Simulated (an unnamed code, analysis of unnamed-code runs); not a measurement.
## O_i (8-fold void) (+1) in a 56-atom cell of Na2WO4 (Fd-3m)

Wanted: the geometry of O_i (8-fold void) at charge +1 in Na2WO4 (Fd-3m), and the states that it brings. We take a cell of 56 host atoms with 1 O put in.

Method: plane-wave PAW DFT, PBEsol; relaxation and single points of a defect supercell at fixed charge in a uniform background, in the unnamed code.

### 1. The starting structure

The cell holds 57 atoms: 16 Na, 8 W and 33 O. Cell: a = 9.109 Å, b = 9.109 Å, c = 9.109 Å, α = 90.0°, β = 90.0°, γ = 90.0°. It derives from Na2WO4 (space group Fd-3m). Nearest the centre at fractional (0.250, 0.250, 0.250): O57 at 0.00 Å, Na1 at 1.97 Å, Na13 at 1.97 Å, Na5 at 1.97 Å, Na9 at 1.97 Å, O41 at 2.16 Å, O45 at 2.16 Å, O49 at 2.16 Å. The cell carries charge +1.

The host's dielectric constants go in as inputs: 2.86 for the electrons alone, 6.10 with the ions, from a response run on this crystal (DFPT, PBEsol) at that run's own cell.

The cell's shortest repeat is 9.1 Å.

The run is spin-polarised, with the moment locked to 1 μB.

### 2. Geometry, PBEsol

Each atom starts 0.05 Å or so off its site in a random direction: a symmetric start keeps its symmetry, and would miss off-centre moves and Jahn–Teller distortions. Forces are taken at the zone centre alone. The cell holds 1 electron fewer than the neutral one, with a uniform background that keeps it neutral on the whole. The electron count is odd, so at least one spin is unpaired; this run locks the moment at 1 μB.

qp1_M1.relax_smeared/input.yaml

```yaml
crystal:
  lattice:
    - [9.10882359, 0.0, 0.0]
    - [0.0, 9.10882359, 0.0]
    - [0.0, 0.0, 9.10882359]
  atoms:
    - { symbol: Na, position: [0.125, 0.375, 0.375] }
    - { symbol: Na, position: [0.125, 0.875, 0.875] }
    - { symbol: Na, position: [0.625, 0.375, 0.875] }
    - { symbol: Na, position: [0.625, 0.875, 0.375] }
    - { symbol: Na, position: [0.375, 0.125, 0.375] }
    - { symbol: Na, position: [0.375, 0.625, 0.875] }
    - { symbol: Na, position: [0.875, 0.125, 0.875] }
    - { symbol: Na, position: [0.875, 0.625, 0.375] }
    - { symbol: Na, position: [0.375, 0.375, 0.125] }
    - { symbol: Na, position: [0.375, 0.875, 0.625] }
    - { symbol: Na, position: [0.875, 0.375, 0.625] }
    - { symbol: Na, position: [0.875, 0.875, 0.125] }
    - { symbol: Na, position: [0.125, 0.125, 0.125] }
    - { symbol: Na, position: [0.125, 0.625, 0.625] }
    - { symbol: Na, position: [0.625, 0.125, 0.625] }
    - { symbol: Na, position: [0.625, 0.625, 0.125] }
    - { symbol: W, position: [0.25, 0.25, 0.75] }
    - { symbol: W, position: [0.25, 0.75, 0.25] }
    - { symbol: W, position: [0.75, 0.25, 0.25] }
    - { symbol: W, position: [0.75, 0.75, 0.75] }
    - { symbol: W, position: [0.0, 0.0, 0.5] }
    - { symbol: W, position: [0.0, 0.5, 0.0] }
    - { symbol: W, position: [0.5, 0.0, 0.0] }
    - { symbol: W, position: [0.5, 0.5, 0.5] }
    - { symbol: O, position: [0.36327612, 0.13672388, 0.63672388] }
    - { symbol: O, position: [0.36327612, 0.63672388, 0.13672388] }
    - { symbol: O, position: [0.86327612, 0.13672388, 0.13672388] }
    - { symbol: O, position: [0.86327612, 0.63672388, 0.63672388] }
    - { symbol: O, position: [0.13672388, 0.36327612, 0.63672388] }
    - { symbol: O, position: [0.13672388, 0.86327612, 0.13672388] }
    - { symbol: O, position: [0.63672388, 0.36327612, 0.13672388] }
    - { symbol: O, position: [0.63672388, 0.86327612, 0.63672388] }
    - { symbol: O, position: [0.13672388, 0.13672388, 0.86327612] }
    - { symbol: O, position: [0.13672388, 0.63672388, 0.36327612] }
    - { symbol: O, position: [0.63672388, 0.13672388, 0.36327612] }
    - { symbol: O, position: [0.63672388, 0.63672388, 0.86327612] }
    - { symbol: O, position: [0.36327612, 0.36327612, 0.86327612] }
    - { symbol: O, position: [0.36327612, 0.86327612, 0.36327612] }
    - { symbol: O, position: [0.86327612, 0.36327612, 0.36327612] }
    - { symbol: O, position: [0.86327612, 0.86327612, 0.86327612] }
    - { symbol: O, position: [0.38672388, 0.11327612, 0.11327612] }
    - { symbol: O, position: [0.38672388, 0.61327612, 0.61327612] }
    - { symbol: O, position: [0.88672388, 0.11327612, 0.61327612] }
    - { symbol: O, position: [0.88672388, 0.61327612, 0.11327612] }
    - { symbol: O, position: [0.11327612, 0.38672388, 0.11327612] }
    - { symbol: O, position: [0.11327612, 0.88672388, 0.61327612] }
    - { symbol: O, position: [0.61327612, 0.38672388, 0.61327612] }
    - { symbol: O, position: [0.61327612, 0.88672388, 0.11327612] }
    - { symbol: O, position: [0.11327612, 0.11327612, 0.38672388] }
    - { symbol: O, position: [0.11327612, 0.61327612, 0.88672388] }
    - { symbol: O, position: [0.61327612, 0.11327612, 0.88672388] }
    - { symbol: O, position: [0.61327612, 0.61327612, 0.38672388] }
    - { symbol: O, position: [0.38672388, 0.38672388, 0.38672388] }
    - { symbol: O, position: [0.38672388, 0.88672388, 0.88672388] }
    - { symbol: O, position: [0.88672388, 0.38672388, 0.88672388] }
    - { symbol: O, position: [0.88672388, 0.88672388, 0.38672388] }
  supercell: [1, 1, 1]
  defects: [{ interstitial: { symbol: O, position: [0.25, 0.25, 0.25] } }]
total_charge: 1
basis:
  ecutwfc: 420
  xc_grid: 2
hamiltonian:
  xc: pbesol
  pseudopotentials: { kind: paw, paw: { folder: soft_1 }, xc_functional: pbe }
kpoints:
  mp_grid: { grid: [1, 1, 1] }
magnetization:
  spin_polarized: true
  initial_magnetization: 1
  spin_locking: { lock_magnetization: hard }
scf:
  occupations: { method: fermi_dirac, width: 0.01 }
  max_iter: 60
output:
  forces: true
  charged_corrections: { epsilon: 2.86, static_epsilon: 6.1 }
relax:
  f_tol: 0.01
  max_steps: 80
  random_displacement: { amplitude: 0.05, seed: 9809 }
checkpoint:
  write: "../qp1_M1.relax_smeared.run"
  compress: false
  write_wavefunctions: true
  write_every: 100000
```

On the command line:

```bash
dft run input.yaml --threads 4 --pin off --max-ram 11304MiB --backend cpu --events-out ev --progress --plain --runs-dir out
```

Numbers of over 12 decimals in the logs are rounded to 6 here.

The program printed:

```text
[... repeated set-up lines and file paths are left out, and long positions are rounded to six places ...]
Engine: dft, aarch64-unknown-linux-gnu
Pseudopotentials: kind: paw
Pseudopotential: Na, paw, valence charge 9, recommended cutoff 420 eV (normal), soft_1/Na.paw
Pseudopotential: W, paw, valence charge 14, recommended cutoff 420 eV (normal), soft_1/W.paw
Pseudopotential: O, paw, valence charge 6, recommended cutoff 420 eV (normal), soft_1/O.paw
Functional definition: PBEsol
  exchange = pbesol_x
  correlation = pbesol_c
Crystal: 57 atoms, lattice volume = 755.765 Å³
Basis set: ecut = 420 eV, 14771 PW (Γ), exchange–correlation on 128×128×128 points (8 copies of the dense FFT grid, shifted against one another)
Bands: 284, of which v1, the nominal top of the filled ones, is band 227 counted from 1 (226 counted from 0)
Symmetry: 1 space group operations
k-points: 1
Non-local potential: Na, projectors of the file, l = 0: 3, l = 1: 2, l = 2: 1
Non-local potential: W, projectors of the file, l = 0: 3, l = 1: 2, l = 2: 2, l = 3: 1
Non-local potential: O, projectors of the file, l = 0: 2, l = 1: 2, l = 2: 1
PAW form: soft (Blöchl's): semilocal exchange-correlation on the pseudo side does not see the compensation charge
PAW frozen core: Na, regenerated for the run's functional, and the local potential with it (the file was generated under x = pbe(κ = 0.804, μ = 0.219515), c = pbe(β = 0.066725))
PAW frozen core: W, regenerated for the run's functional, and the local potential with it (the file was generated under x = pbe(κ = 0.804, μ = 0.219515), c = pbe(β = 0.066725))
PAW frozen core: O, regenerated for the run's functional, and the local potential with it (the file was generated under x = pbe(κ = 0.804, μ = 0.219515), c = pbe(β = 0.066725))
PAW one-centre angular grid: Na, 110 points (default); XC on 64 Gauss nodes
PAW one-centre angular grid: W, 590 points (default); XC on 64 Gauss nodes
PAW one-centre angular grid: O, 110 points (default); XC on 64 Gauss nodes
Initial density: superposition of atomic densities (chi_scale 0.1, normalization cell, long waves kept (reshape's long-wave potential 0.28 eV rms))
Starting moments: Σ|m| = 1 μB on 57 of 57 sites
Initial wavefunctions: pseudopotential atomic-orbital guess
Functional: x = pbesol(κ = 0.804, μ = 0.123457), c = pbesol(β = 0.046)
SCF iter   1: F=—  HF=-124183.171555 eV  |F-HF|=—  |Δ(HF+E_count)|=         —  Δρ=4.94e-2 (↑4.94e-2 ↓4.92e-2)  dr2=9.92e1  dr2_m=5.61e-1  M=1.000 μB ∫|m|=1.837 μB  β_m=0.30  ethr=3.10e-3  ⟨swp⟩=6.0  Hψ=1994  notcnv=0
preconditioner: auto → Resta (q_TF=auto, 2.505 Å⁻¹)  ε∞=4.3  [insulator: Δε(μ)=0.139 eV  Ē_g=12.048 eV  σ=0.010 eV  W_gap=1.00  n_scr=202 (ndim 8)  ℏωp=21.8 eV  f_vac=0.000  D(μ)=0.20/eV (n_scr^D=0)  ε∞_Penn≈4.3]
spin=Collinear: Resta preconditioning applied to the charge; magnetization (m = ρ↑ − ρ↓) channel mixes plain (no charge-response kernel on spin).
SCF iter   2: F=—  HF=-124195.960860 eV  |F-HF|=—  |Δ(HF+E_count)|=    1.28e1  Δρ=3.24e-2 (↑3.24e-2 ↓3.24e-2)  dr2=4.78e1  dr2_m=3.75e-1  M=1.000 μB ∫|m|=1.917 μB  β_m=0.60  ethr=3.10e-3  ⟨swp⟩=3.0  Hψ=1038  notcnv=0  defer=100
SCF iter   3: F=—  HF=-124218.477704 eV  |F-HF|=—  |Δ(HF+E_count)|=    2.25e1  Δρ=9.26e-3 (↑8.49e-3 ↓9.26e-3)  dr2=3.31e0  dr2_m=7.53e-2  M=1.000 μB ∫|m|=2.118 μB  β_m=0.75  ethr=3.10e-3  ⟨swp⟩=5.0  Hψ=1047  notcnv=0  defer=100
SCF iter   4: F=—  HF=-124217.783216 eV  |F-HF|=—  |Δ(HF+E_count)|=   6.94e-1  Δρ=3.46e-3 (↑3.46e-3 ↓2.97e-3)  dr2=3.03e-1  dr2_m=1.78e-2  M=1.000 μB ∫|m|=2.191 μB  β_m=0.80  ethr=7.30e-4  ⟨swp⟩=5.0  Hψ=938  notcnv=0  defer=92
SCF iter   5: F=—  HF=-124217.906190 eV  |F-HF|=—  |Δ(HF+E_count)|=   1.23e-1  Δρ=1.97e-3 (↑1.97e-3 ↓1.44e-3)  dr2=5.59e-2  dr2_m=8.17e-3  M=1.000 μB ∫|m|=2.220 μB  β_m=0.90  ethr=6.69e-5  ⟨swp⟩=2.5  Hψ=996  notcnv=0  defer=92
SCF iter   6: F=—  HF=-124217.920276 eV  |F-HF|=—  |Δ(HF+E_count)|=         —  Δρ=1.43e-3 (↑1.31e-3 ↓1.43e-3)  dr2=1.37e-2  dr2_m=8.51e-3  M=1.000 μB ∫|m|=2.274 μB  β_m=0.90  ethr=1.23e-5  ⟨swp⟩=4.0  Hψ=926  notcnv=0  defer=92
SCF iter   7: F=—  HF=-124217.926667 eV  |F-HF|=—  |Δ(HF+E_count)|=   6.39e-3  Δρ=7.43e-4 (↑6.27e-4 ↓7.43e-4)  dr2=1.35e-3  dr2_m=2.71e-3  M=1.000 μB ∫|m|=2.289 μB  β_m=0.95  ethr=3.03e-6  ⟨swp⟩=2.0  Hψ=984  notcnv=0  defer=99
SCF iter   8: F=—  HF=-124217.927941 eV  |F-HF|=—  |Δ(HF+E_count)|=   1.27e-3  Δρ=6.40e-4 (↑4.81e-4 ↓6.40e-4)  dr2=1.23e-3  dr2_m=1.76e-3  M=1.000 μB ∫|m|=2.300 μB  β_m=0.97  ethr=2.99e-7  ⟨swp⟩=3.0  Hψ=943  notcnv=0  defer=99
SCF iter   9: F=—  HF=-124217.929202 eV  |F-HF|=—  |Δ(HF+E_count)|=   1.26e-3  Δρ=5.65e-4 (↑3.73e-4 ↓5.65e-4)  dr2=2.96e-4  dr2_m=1.44e-3  M=1.000 μB ∫|m|=2.311 μB  β_m=0.99  ethr=2.72e-7  ⟨swp⟩=2.5  Hψ=939  notcnv=0  defer=99
SCF iter  10: F=—  HF=-124217.930061 eV  |F-HF|=—  |Δ(HF+E_count)|=   8.59e-4  Δρ=5.26e-4 (↑3.76e-4 ↓5.26e-4)  dr2=2.38e-4  dr2_m=1.35e-3  M=1.000 μB ∫|m|=2.315 μB  β_m=0.99  ethr=6.54e-8  ⟨swp⟩=2.5  Hψ=930  notcnv=0  defer=99
SCF iter  11: F=—  HF=-124217.930969 eV  |F-HF|=—  |Δ(HF+E_count)|=   9.08e-4  Δρ=5.13e-4 (↑3.48e-4 ↓5.13e-4)  dr2=1.83e-4  dr2_m=1.24e-3  M=1.000 μB ∫|m|=2.319 μB  β_m=0.10  ethr=5.25e-8  ⟨swp⟩=3.0  Hψ=932  notcnv=0  defer=99
SCF iter  12: F=—  HF=-124217.931353 eV  |F-HF|=—  |Δ(HF+E_count)|=   3.84e-4  Δρ=5.03e-4 (↑3.35e-4 ↓5.03e-4)  dr2=1.56e-4  dr2_m=1.18e-3  M=1.000 μB ∫|m|=2.321 μB  β_m=0.36  ethr=4.04e-8  ⟨swp⟩=2.0  Hψ=970  notcnv=0  defer=99
SCF iter  13: F=—  HF=-124217.932548 eV  |F-HF|=—  |Δ(HF+E_count)|=   1.20e-3  Δρ=4.93e-4 (↑3.22e-4 ↓4.93e-4)  dr2=1.63e-4  dr2_m=1.12e-3  M=1.000 μB ∫|m|=2.325 μB  β_m=1.00  ethr=3.44e-8  ⟨swp⟩=3.0  Hψ=1263  notcnv=0  defer=99
SCF iter  14: F=—  HF=-124217.933839 eV  |F-HF|=—  |Δ(HF+E_count)|=   1.29e-3  Δρ=5.08e-4 (↑3.39e-4 ↓5.08e-4)  dr2=1.73e-4  dr2_m=1.20e-3  M=1.000 μB ∫|m|=2.324 μB  β_m=0.57  ethr=3.44e-8  ⟨swp⟩=3.0  Hψ=1180  notcnv=0  defer=99
SCF iter  15: F=—  HF=-124217.935584 eV  |F-HF|=—  |Δ(HF+E_count)|=   1.75e-3  Δρ=6.31e-4 (↑4.72e-4 ↓6.31e-4)  dr2=3.78e-4  dr2_m=2.02e-3  M=1.000 μB ∫|m|=2.319 μB  β_m=1.00  ethr=3.44e-8  ⟨swp⟩=3.0  Hψ=1403  notcnv=0  defer=99
SCF iter  16: F=-124217.933435 eV  HF=-124217.933640 eV  |F-HF|=2.05e-4  |Δ(HF+E_count)|=   1.94e-3  Δρ=4.59e-4 (↑3.73e-4 ↓4.59e-4)  dr2=3.05e-4  dr2_m=1.10e-3  M=1.000 μB ∫|m|=2.320 μB  β_m=0.37  ethr=3.44e-8  ⟨swp⟩=3.0  Hψ=1309  notcnv=0  defer=99
[...]
relax step  19: F+E_penalty+E_count = -124223.52990770 eV  Δ(F+E_penalty+E_count) = -2.840e-3 eV  max|allowed force component| = 1.238e-1 eV/Å  Δτ_max = 0.0208 Å  (6 SCF iters, dr2 threshold 6.39e-6 eV, accepted)
relax step  20: F+E_penalty+E_count = -124223.53098269 eV  Δ(F+E_penalty+E_count) = -1.075e-3 eV  max|allowed force component| = 4.611e-2 eV/Å  Δτ_max = 0.0734 Å  (6 SCF iters, dr2 threshold 3.41e-6 eV, accepted)
relax step  21: F+E_penalty+E_count = -124223.53251246 eV  Δ(F+E_penalty+E_count) = -1.530e-3 eV  max|allowed force component| = 1.726e-2 eV/Å  Δτ_max = 0.0321 Å  (6 SCF iters, dr2 threshold 2.95e-7 eV, accepted)
relax step  22: F+E_penalty+E_count = -124223.53217994 eV  Δ(F+E_penalty+E_count) = +3.325e-4 eV  max|allowed force component| = 3.211e-2 eV/Å  Δτ_max = 0.0124 Å  (8 SCF iters, rejected (line search))
relax step  23: F+E_penalty+E_count = -124223.53244597 eV  Δ(F+E_penalty+E_count) = +6.650e-5 eV  max|allowed force component| = 1.753e-2 eV/Å  Δτ_max = 0.0062 Å  (7 SCF iters, rejected (line search))
relax step  24: F+E_penalty+E_count = -124223.53251254 eV  Δ(F+E_penalty+E_count) = -7.577e-8 eV  max|allowed force component| = 1.701e-2 eV/Å  Δτ_max = 0.0000 Å  (7 SCF iters, accepted)
relax step  25: F+E_penalty+E_count = -124223.53228042 eV  Δ(F+E_penalty+E_count) = +2.321e-4 eV  max|allowed force component| = 2.294e-2 eV/Å  Δτ_max = 0.0077 Å  (7 SCF iters, rejected (line search))
SCF iter   1: F=—  HF=-124223.531293 eV  |F-HF|=—  |Δ(HF+E_count)|=         —  Δρ=2.58e-4 (↑2.33e-4 ↓2.58e-4)  dr2=1.08e-3  dr2_m=2.09e-5  M=1.000 μB ∫|m|=1.135 μB  β_m=0.65  ethr=2.06e-6  ⟨swp⟩=3.5  Hψ=1171  notcnv=0  defer=106
SCF iter   2: F=—  HF=-124223.532705 eV  |F-HF|=—  |Δ(HF+E_count)|=   1.41e-3  Δρ=1.03e-4 (↑9.77e-5 ↓1.03e-4)  dr2=2.03e-4  dr2_m=2.51e-6  M=1.000 μB ∫|m|=1.135 μB  β_m=0.65  ethr=2.37e-7  ⟨swp⟩=2.0  Hψ=838  notcnv=0  defer=106
SCF iter   3: F=—  HF=-124223.532621 eV  |F-HF|=—  |Δ(HF+E_count)|=   8.44e-5  Δρ=1.48e-5 (↑1.48e-5 ↓1.43e-5)  dr2=6.46e-6  dr2_m=1.17e-7  M=1.000 μB ∫|m|=1.135 μB  β_m=0.67  ethr=4.47e-8  ⟨swp⟩=2.0  Hψ=962  notcnv=0  defer=106
SCF iter   4: F=—  HF=-124223.532620 eV  |F-HF|=—  |Δ(HF+E_count)|=   7.67e-7  Δρ=7.85e-6 (↑6.63e-6 ↓7.85e-6)  dr2=1.34e-6  dr2_m=5.19e-8  M=1.000 μB ∫|m|=1.135 μB  β_m=0.83  ethr=1.43e-9  ⟨swp⟩=2.0  Hψ=917  notcnv=0  defer=106
SCF iter   5: F=—  HF=-124223.532621 eV  |F-HF|=—  |Δ(HF+E_count)|=   5.17e-7  Δρ=2.08e-6 (↑2.04e-6 ↓2.08e-6)  dr2=1.02e-7  dr2_m=6.02e-10  M=1.000 μB ∫|m|=1.135 μB  β_m=0.83  ethr=2.95e-10  ⟨swp⟩=2.0  Hψ=949  notcnv=0  defer=106
SCF iter   6: F=-124223.532621 eV  HF=-124223.532621 eV  |F-HF|=2.19e-8  |Δ(HF+E_count)|=   4.37e-8  Δρ=1.27e-6 (↑8.70e-7 ↓1.27e-6)  dr2=3.35e-8  dr2_m=1.05e-9  M=1.000 μB ∫|m|=1.135 μB  ethr=2.21e-11  ⟨swp⟩=1.5  Hψ=1502  notcnv=0
SCF 26 converged in 6 iterations: F = -124223.532621 eV  dr2 = 3.35e-8
relax step  26: F+E_penalty+E_count = -124223.53262075 eV  Δ(F+E_penalty+E_count) = -1.082e-4 eV  max|allowed force component| = 3.720e-3 eV/Å  Δτ_max = 0.0038 Å  (6 SCF iters, accepted)
NSCF: frozen V_eff on 1 k-points
the band table was solved once a step of the walk had ended and its energy, with any forces and stress, was formed, with the checks that follow a solve (2069 applications of the Hamiltonian). They found nothing against the state; [...]
SCF converged after 6 iterations
Stability checked in part: among states of this total moment the steps that led to this state did not find it unstable. No probe was made; neither looks for a lower state of another moment (fixed_total_moment; see scf.lower_state_search)
Magnetization: 1.0000 μB (227.0000 up, 226.0000 down)
Absolute magnetization: 1.1351 μB (∫|ρ↑−ρ↓|, with the PAW one-centre terms)
Spin contamination: 0.0029 ħ² per cell (⟨S²⟩ above its minimum at these occupations)
Per-site moments (μB) at R_I (Å): [(-1.4673718022858036e-6, 0.978167), (-8.920287258467466e-5, 0.971566), (-8.98626328644474e-5, 0.971176), [... 54 left out ...]
Free energy (F): -124223.532621 eV
Harris-Foulkes:  -124223.532621 eV  (|F-HF|=2.19e-8)
Internal energy: -124223.532621 eV  (E = F + TS)
E sigma→0 (E₀):  -124223.532621 eV
Fermi energy:    4.737930 (↑ 6.533505, ↓ 4.735776) eV
--- Per-component energies (eV) ---
  E_band       = -5839.311159
  E_kinetic    = 10680.289469
  E_local      = -42308.221214  (includes V_loc(G=0)·N_el)
  E_nonlocal   = 6024.425152
  E_hartree    = 14807.093882
  E_xc         = -5016.259767
  E_vxc        = -5557.941669  (∫ρ·V_xc dr)
  E_paw        = -77315.147346  (= ΣΔE_a)
  E_vpaw       = -4292.080373  (= ΣTr[D̂ρ^β])
  E_aug_tail   = 0.027667  (compensation charges beyond the density's cutoff)
  E_ewald      = -31099.554928
  E_core_change = 3.814464  (= ΣΔE_core)
  E_smearing   = -0.000000  (= −TS)
  E_closure    = 0.000000  (closes the sum)
  E_deformation_potential = 14.264897  (in the stress; not in F)
  Σ components = -124223.532621   (vs F -124223.532621, Δ=0.00e0)
--- Forces (eV/Å), atoms counted from 1 ---
  atom   1  Na    -0.00014698    -0.00050116     0.00012237
  atom   2  Na     0.00043215     0.00031248    -0.00013824
  [... 2 atoms left out ...]
  atom   5  Na    -0.00058297    -0.00012371     0.00017195
  [... 3 atoms left out ...]
  atom   9  Na    -0.00021679     0.00024806     0.00056233
  [... 3 atoms left out ...]
  atom  13  Na     0.00058696    -0.00042942    -0.00009087
  [... 11 atoms left out ...]
  atom  25  O      0.00139624    -0.00056938    -0.00095494
  [... 15 atoms left out ...]
  atom  41  O     -0.00154249     0.00027237    -0.00185901
  [... 3 atoms left out ...]
  atom  45  O     -0.00090829     0.00078470    -0.00122314
  [... 3 atoms left out ...]
  atom  49  O     -0.00008410    -0.00073726    -0.00021717
  [... 3 atoms left out ...]
  atom  53  O      0.00079579     0.00004340     0.00029986
  [... 3 atoms left out ...]
  atom  57  O      0.00115321     0.00116264     0.00188486
  max |Σ_I F_I| component: 1.29e-4 eV/Å
--- Charged-cell corrections in eV (Makov–Payne, q = +1.000 e, ε = 6.100) ---
  F (periodic)     = -124223.532621  (uncorrected; the corrections below are reported, never added to it)
  E_corr1          = +0.367650  (monopole, q²α_M/2εL)
  F Makov-Payne    = -124223.164971  (F + E_corr1; no measured alignment; for a localised charge, not one spread in a band: unchecked)
  no potential alignment in this run, which stands beside a crystal: run the host's input off dft write-host-input, and read the two finished runs by dft place-levels (neither reads a slab, a wire or a sheet, whose cell leaves a vacuum)
--- Band table (eV) ---
  k-point 0 ↑: bands = ["-69.3556", "-68.5304", "-68.4467", "-68.4440", [... 276 left out ...] "14.4905", "14.5175", "14.5212", "14.5681"]
  k-point 0 ↓: bands = ["-69.3608", "-68.5351", "-68.4484", "-68.4456", [... 276 left out ...] "14.4946", "14.5220", "14.5342", "14.5775"]
--- Relaxed structure (26 steps of the walk, 23 accepted, 0 SCFs on fresh bases) ---
  F+E_penalty+E_count = -124223.53262075 eV   max|allowed force component| = 3.720e-3 eV/Å
  atoms:
    - { symbol: Na, position: [0.117894, 0.382769, 0.378497] }
    - { symbol: Na, position: [0.122254, 0.876083, 0.874945] }
    [... 2 atoms left out ...]
    - { symbol: Na, position: [0.363055, 0.137554, 0.410085] }
    [... 3 atoms left out ...]
    - { symbol: Na, position: [0.364026, 0.401921, 0.135001] }
    [... 3 atoms left out ...]
    - { symbol: Na, position: [0.098253, 0.136583, 0.135011] }
    [... 11 atoms left out ...]
    - { symbol: O, position: [0.364489, 0.135946, 0.654253] }
    [... 15 atoms left out ...]
    - { symbol: O, position: [0.419411, 0.082419, 0.173938] }
    [... 3 atoms left out ...]
    - { symbol: O, position: [0.109160, 0.391394, 0.118455] }
    [... 3 atoms left out ...]
    - { symbol: O, position: [0.109872, 0.120440, 0.389674] }
    [... 3 atoms left out ...]
    - { symbol: O, position: [0.380139, 0.390714, 0.389704] }
    [... 3 atoms left out ...]
    - { symbol: O, position: [0.351014, 0.148443, 0.055749] }
```

Run time: 5.1 min. Hardware: 4 threads of Arm Neoverse V2, shared host; peak memory 1.6 GiB; 19 min of CPU time.

Relaxation path (22 of 26):

```csv
step,energy less that of the first step (eV),largest force component (eV/Å)
1,0.0000,4.1771
2,-1.6243,1.0819
3,-2.1035,0.7745
5,-3.0791,1.4069
6,-3.4720,1.1654
7,-3.8119,1.3581
8,-4.1505,1.9786
9,-4.5136,0.5719
11,-4.8046,0.9796
12,-4.8955,1.5145
13,-4.9922,0.9613
14,-5.1549,0.9463
15,-5.3660,1.1093
16,-5.4988,1.3207
18,-5.5810,0.2231
19,-5.5839,0.1238
20,-5.5850,0.0461
21,-5.5865,0.0173
22,-5.5862,0.0321
24,-5.5865,0.0170
25,-5.5863,0.0229
26,-5.5866,0.0037
```

Relaxation steps 22, 23, 25 were tried and not accepted.

The atoms that moved most (Å, from the sites as typed, ahead of the random displacement, the mean shift of all atoms taken out):

```csv
atom,dx,dy,dz,length
O57,0.919,-0.929,-1.766,2.196
O41,0.296,-0.285,0.556,0.692
Na5,-0.110,0.111,0.323,0.359
Na13,-0.245,0.102,0.095,0.282
Na9,-0.101,0.242,0.095,0.279
O48,0.089,-0.090,-0.140,0.189
O25,0.010,-0.011,0.163,0.164
O30,0.036,0.130,0.003,0.135
```

The largest force component ends at 0.0037 eV/Å, within the tolerance of 0.01 eV/Å. The energy fell by 5.59 eV, counted from the randomly displaced start.

Neighbours of O57 at the end:

```csv
atom,distance (Å)
O41,1.382
W23,2.093
Na13,2.415
Na9,2.422
O33,2.593
O37,2.597
O54,2.923
O51,2.930
```

Among the atoms that came to bonding distance: O41–O57 1.38 Å (from 2.16).

(Part 1 of 2 ends here.)

[Logs are printed without paths, hosts, clocks, repeated set-up lines and the standing remarks that a program may print on its own settings, such as how far it seeks lower states.]

[Hosts, paths, dates, database ids (printed as entryN), source tags and the programs' standing remarks are cut or masked in the printed files.]

[A defect's name tells the site on which it was built; relaxed atoms can leave that site.]

[For some hosts the program warned that the k-mesh of the response run may be too coarse for force constants and the static dielectric constant; such warnings are not shown here.]
